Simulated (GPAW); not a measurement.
An input for GPAW 26.7.0 (GaAs (P6_3mc)):

```python
import json
import numpy as np
from gpaw.mpi import world
from gpaw.response.g0w0 import G0W0

gw = G0W0('full.gpw',
    filename='gw',
    kpts=[0],
    bands=(6, 10),
    ecut=100,
    nbands=206,
    integrate_gamma='WS',
    mpa={'npoles': 4, 'wrange': [0, 40], 'varpi': 20.0, 'eta0': 0.01, 'eta_rest': 1.0, 'alpha': 1})
gw.calculate()
res = {mode: {k: v for k, v in r.items() if k != 'sigma_eskwn'}
       for mode, r in gw.all_results.items()}

if world.rank == 0:
    with open('result.json', 'w') as f:
        json.dump(res, f, default=lambda x: x.tolist())
```

```sh
mpirun -n 4 gpaw python run.py
```

The stored states that it reads are on a 3×3×2 mesh. Symmetry: P6_3mc, No. 186, hexagonal system. Conventional cell: a = 3.994 Å, b = 3.994 Å, c = 6.586 Å, α = 90.00°, β = 90.00°, γ = 120.00°. Ga has 4 As at 2.45 to 2.46 Å nearest. As has 4 Ga at 2.45 to 2.46 Å nearest. Farther neighbours are not listed.

Q: Estimate wall time and host memory on 4 MPI ranks of Arm Neoverse V2, shared host.

It took 29 s; on shared hardware allow 14 s to 57 s. Peak host memory was 1.3 GiB.

The screening grows as filled bands × empty bands × pairs of k points, times the square of the screening basis for the matrix.

[Paths, hosts, dates, memory and timing lines, banners, echoed tables and standing remarks are left out of the program output.]

[Logs are printed without paths, hosts, clocks, repeated set-up lines and the standing remarks that a program may print on its own settings, such as how far it seeks lower states.]

[Runs of the session that timed out or met a known fault of the program may be left out.]

[Hosts, paths, dates, database ids (printed as entryN), source tags and the programs' standing remarks are cut or masked in the printed files.]
